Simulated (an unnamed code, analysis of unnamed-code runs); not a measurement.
**Ca adatom (on top) on monolayer SnS2**

Question: how strongly does the Ca adatom (on top) bind to monolayer SnS2, in which spin state, and does it put states into the gap? Model: a cell of 27 host atoms with 1 Ca put in, with vacuum above and below.

Calculated with the unnamed code; plane-wave PAW DFT, PBEsol; supercells relaxed in a periodic cell with vacuum, the primitive cell and the final single points with the Coulomb interaction cut along the normal.

## (1) The starting structure

The cell holds 28 atoms: 9 Sn, 18 S and 1 Ca. Cell: a = 10.937 Å, b = 10.937 Å, c = 38.000 Å, α = 90.0°, β = 90.0°, γ = 120.0°. It derives from SnS2 (SnS2 monolayer (from P6_3mc)), repeated 3×3×1. Vacuum lies along c. Nearest the centre at fractional (0.556, 0.444, 0.602): Ca28 at 0.00 Å, S15 at 2.39 Å, S12 at 4.36 Å, S24 at 4.36 Å, S3 at 4.36 Å, S27 at 4.36 Å, S6 at 4.36 Å, S18 at 4.36 Å.

Structure file:

```xyz
28
Lattice="10.9375 0.0000 0.0000 -5.4687 9.4721 0.0000 0.0000 0.0000 38.0000" Properties=species:S:1:pos:R:3
Sn    1.8229    3.1574   19.0000
S     0.0000    2.1049   17.5257
S     1.8229    1.0525   20.4743
Sn    0.0000    6.3147   19.0000
S    -1.8229    5.2623   17.5257
S     0.0000    4.2098   20.4743
Sn   -1.8229    9.4721   19.0000
S    -3.6458    8.4197   17.5257
S    -1.8229    7.3672   20.4743
Sn    5.4687    3.1574   19.0000
S     3.6458    2.1049   17.5257
S     5.4687    1.0525   20.4743
Sn    3.6458    6.3147   19.0000
S     1.8229    5.2623   17.5257
S     3.6458    4.2098   20.4743
Sn    1.8229    9.4721   19.0000
S     0.0000    8.4197   17.5257
S     1.8229    7.3672   20.4743
Sn    9.1146    3.1574   19.0000
S     7.2916    2.1049   17.5257
S     9.1146    1.0525   20.4743
Sn    7.2916    6.3147   19.0000
S     5.4687    5.2623   17.5257
S     7.2916    4.2098   20.4743
Sn    5.4687    9.4721   19.0000
S     3.6458    8.4197   17.5257
S     5.4687    7.3672   20.4743
Ca    3.6458    4.2098   22.8610
```

The cell's shortest repeat is 10.9 Å.

## (2) The perfect sheet

One layer is cut from the bulk crystal and relaxed, atoms and in-plane cell, with the Coulomb interaction cut along the normal so that the layer doesn't feel its images.

cell/input.yaml

```yaml
crystal:
  lattice:
    - [3.675847, 0.0, 0.0]
    - [-1.837923, 3.183377, 0.0]
    - [0.0, 0.0, 26.922064]
  atoms:
    - { symbol: Sn, position: [1.0, 1.0, 0.4999935] }
    - { symbol: S, position: [0.3333333, 0.6666667, 0.4457311] }
    - { symbol: S, position: [0.6666667, 0.3333333, 0.5542689] }
  periodic: [true, true, false]
basis:
  ecutwfc: 420
  xc_grid: 2
hamiltonian:
  xc: pbesol
kpoints:
  mp_grid: { grid: [10, 10, 1] }
scf:
  occupations: { method: fermi_dirac, width: 0.02 }
  max_iter: 80
relax:
  f_tol: 0.005
  max_steps: 60
  cell: {}
output:
  forces: true
checkpoint:
  write: "../cell.run"
  compress: false
  write_wavefunctions: false
  write_every: 100000
```

Run with:

```bash
$ dft run input.yaml --threads 4 --pin off --max-ram 9420MiB --backend cpu --events-out ev --progress --plain --runs-dir out
```

Numbers of over 12 decimals in the logs are rounded to 6 here.

The log of the run:

```text
[... repeated set-up lines and file paths are left out, and long positions are rounded to six places ...]
Warning: crystal.periodic: the lattice vector that does not repeat stood 0.000° off the slab's normal, 26.922 Å along it as the deck builds it. [...]
Warning: the atoms were moved onto the symmetric positions of the space group found under crystal.symmetry.tolerance 1.0e-5 (fractional; [...]
crystal.periodic: the lattice vector that does not repeat stood 0.000° off the slab's normal, 26.922 Å along it as the deck builds it. [...]
Engine: dft, aarch64-unknown-linux-gnu
Pseudopotentials: kind: paw
Pseudopotential: Sn, paw, valence charge 14, recommended cutoff 420 eV (normal), Sn.paw
Pseudopotential: S, paw, valence charge 6, recommended cutoff 420 eV (normal), S.paw
Functional definition: PBEsol
  exchange = pbesol_x
  correlation = pbesol_c
Crystal: 3 atoms, lattice volume = 346.884 Å³
Basis set: ecut = 420 eV, 6759 PW (Γ), exchange–correlation on 50×50×400 points (8 copies of the dense FFT grid, shifted against one another)
Bands: 17, of which v1, the nominal top of the filled ones, is band 13 counted from 1 (12 counted from 0)
Symmetry: 12 space group operations
Space group: P-3m1 (ITA 164), of the structure as read, at distance tolerance 7.0e-5 Å
k-points: 14 of 100
Non-local potential: Sn, projectors of the file, l = 0: 2, l = 1: 2, l = 2: 2, l = 3: 2
Non-local potential: S, projectors of the file, l = 0: 2, l = 1: 2, l = 2: 2
PAW form: soft (Blöchl's): semilocal exchange-correlation on the pseudo side does not see the compensation charge
PAW frozen core: Sn, regenerated for the run's functional, and the local potential with it (the file was generated under x = pbe(κ = 0.804, μ = 0.219515), c = pbe(β = 0.066725))
PAW frozen core: S, regenerated for the run's functional, and the local potential with it (the file was generated under x = pbe(κ = 0.804, μ = 0.219515), c = pbe(β = 0.066725))
PAW one-centre angular grid: Sn, 590 points (default); XC on 64 Gauss nodes
PAW one-centre angular grid: S, 110 points (default); XC on 64 Gauss nodes
Initial density: superposition of atomic densities (neutral atoms: chi_scale 0, normalization atom), corrected by the library's trained network
Initial wavefunctions: pseudopotential atomic-orbital guess
Functional: x = pbesol(κ = 0.804, μ = 0.123457), c = pbesol(β = 0.046)
SCF iter   1: F=—  HF=-7720.809063 eV  |F-HF|=—  |Δ(HF+E_count)|=         —  Δρ=2.34e-3  dr2=2.79e-2  ethr=1.77e-3  ⟨swp⟩=16.9  Hψ=2534  notcnv=0
preconditioner: auto → none  [insulator: Δε(μ)=1.524 eV  Ē_g=15.902 eV  σ=0.020 eV  W_gap=1.00  n_scr=16 (ndim 8)  ℏωp=10.2 eV  f_vac=0.772  D(μ)=0.00/eV (n_scr^D=0)  ε∞_Penn≈1.4]
[...]
relax step   1: F+E_penalty+E_count = -7720.80093523 eV  Δ(F+E_penalty+E_count) = +0.000e0 eV  max|allowed force component| = 2.508e-2 eV/Å  Δτ_max = 0.0000 Å  P = -0.688 N/m  Ω = 346.884 Å³  fix = [c, alpha, beta]  reactions: c +0.000 N/m  (7 SCF iters, dr2 threshold 1.00e-7 eV, accepted)
[...]
relax step   2: F+E_penalty+E_count = -7720.80439279 eV  Δ(F+E_penalty+E_count) = -3.458e-3 eV  max|allowed force component| = 1.212e-1 eV/Å  Δτ_max = 0.0250 Å  P = -0.162 N/m  Ω = 340.828 Å³  energy of the carried Pulay correction = +3.234e-4 eV  fix = [c, alpha, beta]  reactions: c -0.000 N/m  (6 SCF iters, dr2 threshold 3.00e-7 eV, accepted)
[...]
relax step   5: F+E_penalty+E_count = -7720.80543600 eV  Δ(F+E_penalty+E_count) = +2.982e-4 eV  max|allowed force component| = 7.107e-4 eV/Å  Δτ_max = 0.0000 Å  P = -0.004 N/m  Ω = 341.240 Å³  fix = [c, alpha, beta]  reactions: c -0.000 N/m  stress off target by 4.36e-3 N/m on what of the cell is left free  SCF on the basis re-selected at this cell (its energy is not comparable with the rows above)  (8 SCF iters)
basis re-selected at this cell: Δ(F+E_penalty+E_count) = +2.982e-4 eV, ΔP = -0.000 N/m vs the last step (what re-selecting the basis moved, of the pressure what is left beyond the Pulay correction that the steps carried, after the strain that the cell walked [...]
SCF converged after 8 iterations
Free energy (F): -7720.805436 eV
Harris-Foulkes:  -7720.805436 eV  (|F-HF|=6.37e-12)
Internal energy: -7720.805436 eV  (E = F + TS)
E sigma→0 (E₀):  -7720.805436 eV
Fermi energy:    -5.985530 eV
--- Per-component energies (eV) ---
  E_band       = -459.037322
  E_kinetic    = 400.520211
  E_local      = -33601.163223  (includes V_loc(G=0)·N_el)
  E_nonlocal   = 29.103377
  E_hartree    = 16677.960115
  E_xc         = -569.201467
  E_vxc        = -269.138992  (∫ρ·V_xc dr)
  E_paw        = -5239.651071  (= ΣΔE_a)
  E_vpaw       = -374.278957  (= ΣTr[D̂ρ^β])
  E_aug_tail   = 0.000003  (compensation charges beyond the density's cutoff)
  E_ewald      = 14581.217881
  E_core_change = 0.408738  (= ΣΔE_core)
  E_smearing   = -0.000000  (= −TS)
  E_closure    = 0.000000  (closes the sum)
  Σ components = -7720.805436   (vs F -7720.805436, Δ=0.00e0)
--- Forces (eV/Å), atoms counted from 1 ---
  atom   1  Sn     0.00000000     0.00000000     0.00000000
  atom   2  S     -0.00000000     0.00000000     0.00071069
  atom   3  S      0.00000000     0.00000000    -0.00071069
  max |Σ_I F_I| component: 9.25e-18 eV/Å
--- 2D stress c σ (N/m, compression-positive) ---
       -0.004364      -0.000000      -0.000000
       -0.000000      -0.004364       0.000000
       -0.000000       0.000000      -0.000000
  P = ½ c Tr σ = -0.0044 N/m
--- Relaxed structure (4 steps of the walk, 4 accepted, 1 SCFs on fresh bases) ---
  F+E_penalty+E_count = -7720.80543600 eV   max|allowed force component| = 7.107e-4 eV/Å   (the final SCF, on the basis selected at the relaxed cell)
  cell:  # Å, volume = 341.2398 Å³
    - [3.645820, -2.86317030873975e-7, 0]
    - [-1.822910, 3.157373, 0]
    - [0, 0, 29.644123]
  atoms:
    - { symbol: Sn, position: [1.0, 1.0, 0.454086] }
    - { symbol: S, position: [0.333333, 0.666667, 0.404354] }
    - { symbol: S, position: [0.666667, 0.333333, 0.503818] }
```

Run time: 6.1 s. Hardware: 4 threads of Arm Neoverse V2, shared host; peak memory 0.61 GiB; 21 s of CPU time.

The in-plane vectors went from 3.676 and 3.676 Å, as in the bulk, to 3.646 and 3.646 Å; the layer is 2.95 Å thick between its outer atoms.

## (3) Does the sheet stay flat and symmetric?

The defect-free supercell is relaxed from atoms displaced by 0.08 Å at random. A buckling or a charge-density wave of the sheet itself would otherwise be counted to the defect.

pristine.relax/input.yaml

```yaml
crystal:
  lattice:
    - [10.9374604046, -8.59e-07, 0.0]
    - [-5.4687294584, 9.4721189927, 0.0]
    - [0.0, 0.0, 15.0]
  atoms:
    - { symbol: Sn, position: [0.3333333333, 0.3333333333, 0.5] }
    - { symbol: S, position: [0.1111111111, 0.2222222222, 0.4017159303] }
    - { symbol: S, position: [0.2222222222, 0.1111111111, 0.5982840697] }
    - { symbol: Sn, position: [0.3333333333, 0.6666666667, 0.5] }
[... 17 atom lines left out ...]
    - { symbol: Sn, position: [1.0, 0.6666666667, 0.5] }
    - { symbol: S, position: [0.7777777778, 0.5555555556, 0.4017159303] }
    - { symbol: S, position: [0.8888888889, 0.4444444444, 0.5982840697] }
    - { symbol: Sn, position: [1.0, 1.0, 0.5] }
    - { symbol: S, position: [0.7777777778, 0.8888888889, 0.4017159303] }
    - { symbol: S, position: [0.8888888889, 0.7777777778, 0.5982840697] }
basis:
  ecutwfc: 420
  xc_grid: 2
hamiltonian:
  xc: pbesol
kpoints:
  mp_grid: { grid: [2, 2, 1] }
scf:
  occupations: { method: fermi_dirac, width: 0.01 }
  max_iter: 80
output:
  forces: true
relax:
  f_tol: 0.015
  max_steps: 100
  random_displacement: { amplitude: 0.08, seed: 5511 }
```

The log of the run:

```text
[...]
Crystal: 27 atoms, lattice volume = 1554.014 Å³
Basis set: ecut = 420 eV, 30471 PW (Γ), exchange–correlation on 150×150×216 points (8 copies of the dense FFT grid, shifted against one another)
Bands: 144, of which v1, the nominal top of the filled ones, is band 117 counted from 1 (116 counted from 0)
Symmetry: 1 space group operations
k-points: 4
[...]
SCF iter   1: F=—  HF=-69486.506154 eV  |F-HF|=—  |Δ(HF+E_count)|=         —  Δρ=3.19e-3  dr2=2.39e-1  ethr=1.77e-3  ⟨swp⟩=8.8  Hψ=2785  notcnv=0  defer=32
[...]
SCF iter   7: F=-69486.423689 eV  HF=-69486.423687 eV  |F-HF|=2.16e-6  |Δ(HF+E_count)|=   6.03e-6  Δρ=9.98e-6  dr2=1.76e-6  ethr=2.40e-9  ⟨swp⟩=4.0  Hψ=2136  notcnv=0
SCF 1 converged in 7 iterations: F = -69486.423689 eV  dr2 = 1.76e-6
[...]
- { symbol: Sn, position: [0.333814, 0.666289, 0.500486] }
    - { symbol: S, position: [0.111637, 0.555188, 0.402191] }
    - { symbol: S, position: [0.222686, 0.444056, 0.598706] }
    - { symbol: Sn, position: [0.333803, 0.999627, 0.500460] }
    - { symbol: S, position: [0.111615, 0.888561, 0.402178] }
    - { symbol: S, position: [0.222661, 0.777393, 0.598685] }
    - { symbol: Sn, position: [0.667150, 0.332959, 0.500389] }
    - { symbol: S, position: [0.444891, 0.221831, 0.402197] }
    - { symbol: S, position: [0.556056, 0.110764, 0.598666] }
    - { symbol: Sn, position: [0.667136, 0.666284, 0.500385] }
[...]
- { symbol: Sn, position: [0.667129, 0.999620, 0.500419] }
[...]
- { symbol: Sn, position: [1.000473, 0.332963, 0.500427] }
[...]
- { symbol: Sn, position: [1.000483, 0.666301, 0.500376] }
    - { symbol: S, position: [0.778253, 0.555176, 0.402137] }
    - { symbol: S, position: [0.889366, 0.444097, 0.598638] }
    - { symbol: Sn, position: [1.000460, 0.999627, 0.500422] }
    - { symbol: S, position: [0.778245, 0.888522, 0.402162] }
    - { symbol: S, position: [0.889350, 0.777382, 0.598629] }
[key lines of the parts left out:]
SCF converged after 6 iterations
Free energy (F): -69487.186567 eV
Fermi energy:    -0.856091 eV
```

Elapsed: 50 s, on 4 threads; peak memory 4.2 GiB.

A first try of the k-points missed the dense mesh's energy by 117 meV an atom, so the mesh was refined. At a 2×2×1 Γ-centred mesh the symmetric supercell lies within 3 meV an atom of the primitive cell's dense mesh.

It returns to the energy of the symmetric cell, so the symmetric sheet is kept as the host.

## (4) Band edges against the vacuum level

With the interaction cut along the normal, the potential far from the sheet is the zero of energy, so band edges and defect states of different cells share one scale, as long as a cell has no dipole along the normal.

host/input.yaml

```yaml
crystal:
  lattice:
    - [3.6458201349, -2.863e-07, 0.0]
    - [-1.8229098195, 3.1573729976, 0.0]
    - [0.0, 0.0, 38.0]
  atoms:
    - { symbol: Sn, position: [1.0, 1.0, 0.5] }
    - { symbol: S, position: [0.3333333333, 0.6666666667, 0.4612036567] }
    - { symbol: S, position: [0.6666666667, 0.3333333333, 0.5387963433] }
  periodic: [true, true, false]
basis:
  ecutwfc: 420
  xc_grid: 2
hamiltonian:
  xc: pbesol
kpoints:
  mp_grid: { grid: [6, 6, 1] }
  band_path: { path: [VBM, CBM], npoints: 1 }
scf:
  occupations: { method: fixed }
  max_iter: 80
output:
  forces: true
  eigenvalues: true
  write_potential: true
  volumetric_format: npy
```

The log of the run:

```text
[...]
Crystal: 3 atoms, lattice volume = 437.426 Å³
Basis set: ecut = 420 eV, 8407 PW (Γ), exchange–correlation on 50×50×512 points (8 copies of the dense FFT grid, shifted against one another)
Bands: 17, of which v1, the nominal top of the filled ones, is band 13 counted from 1 (12 counted from 0)
Symmetry: 12 space group operations
[...]
k-points: 7 of 36
[...]
SCF iter   1: F=—  HF=-7720.805207 eV  |F-HF|=—  |Δ(HF+E_count)|=         —  Δρ=2.04e-3  dr2=2.64e-2  ethr=1.77e-3  ⟨swp⟩=8.3  Hψ=748  notcnv=0  defer=13
[...]
SCF iter   7: F=-7720.798501 eV  HF=-7720.798501 eV  |F-HF|=4.15e-8  |Δ(HF+E_count)|=   8.20e-8  Δρ=2.74e-6  dr2=3.97e-8  ethr=3.85e-10  ⟨swp⟩=29.1  Hψ=1596  notcnv=0
SCF 1 converged in 7 iterations: F = -7720.798501 eV  dr2 = 3.97e-8
[...]
NSCF: frozen V_eff on 7 k-points
[...]
SCF converged after 7 iterations
Free energy (F): -7720.798501 eV
[...]
Internal energy: -7720.798501 eV  (E = F + TS)
E sigma→0 (E₀):  -7720.798501 eV
Fermi energy:    -6.756655 eV
[...]
--- Forces (eV/Å), atoms counted from 1 ---
  atom   1  Sn    -0.00000000    -0.00000000     0.00000000
  atom   2  S      0.00000000    -0.00000000     0.00671765
  atom   3  S     -0.00000000     0.00000000    -0.00671765
  max |Σ_I F_I| component: 1.68e-28 eV/Å
--- Band table (eV; the first three rows and the last of 7) ---
[...]
[... further k-points left out ...]
```

It took 3.1 s on 4 threads; peak memory 0.64 GiB.

In the SCF lines HF is the Harris–Foulkes energy and dr2 the Hartree energy of the density residual, in eV; the loop may stop once dr2 is under the threshold and the program's other checks hold. Hψ counts applications of the Hamiltonian.

The band edges were searched for over the zone, on the density of this mesh. The valence top lies 6.75 eV and the conduction bottom 5.22 eV below the vacuum level: a gap of 1.53 eV.

(Continued in part 2 of 2.)

[Logs are printed without paths, hosts, clocks, repeated set-up lines and the standing remarks that a program may print on its own settings, such as how far it seeks lower states.]

[Hosts, paths, dates, database ids (printed as entryN), source tags and the programs' standing remarks are cut or masked in the printed files.]

[Maps of the electrostatic potential energy from the unnamed code leave out the sawtooth potential of an applied field or a dipole correction, so their vacuum need not be flat.]
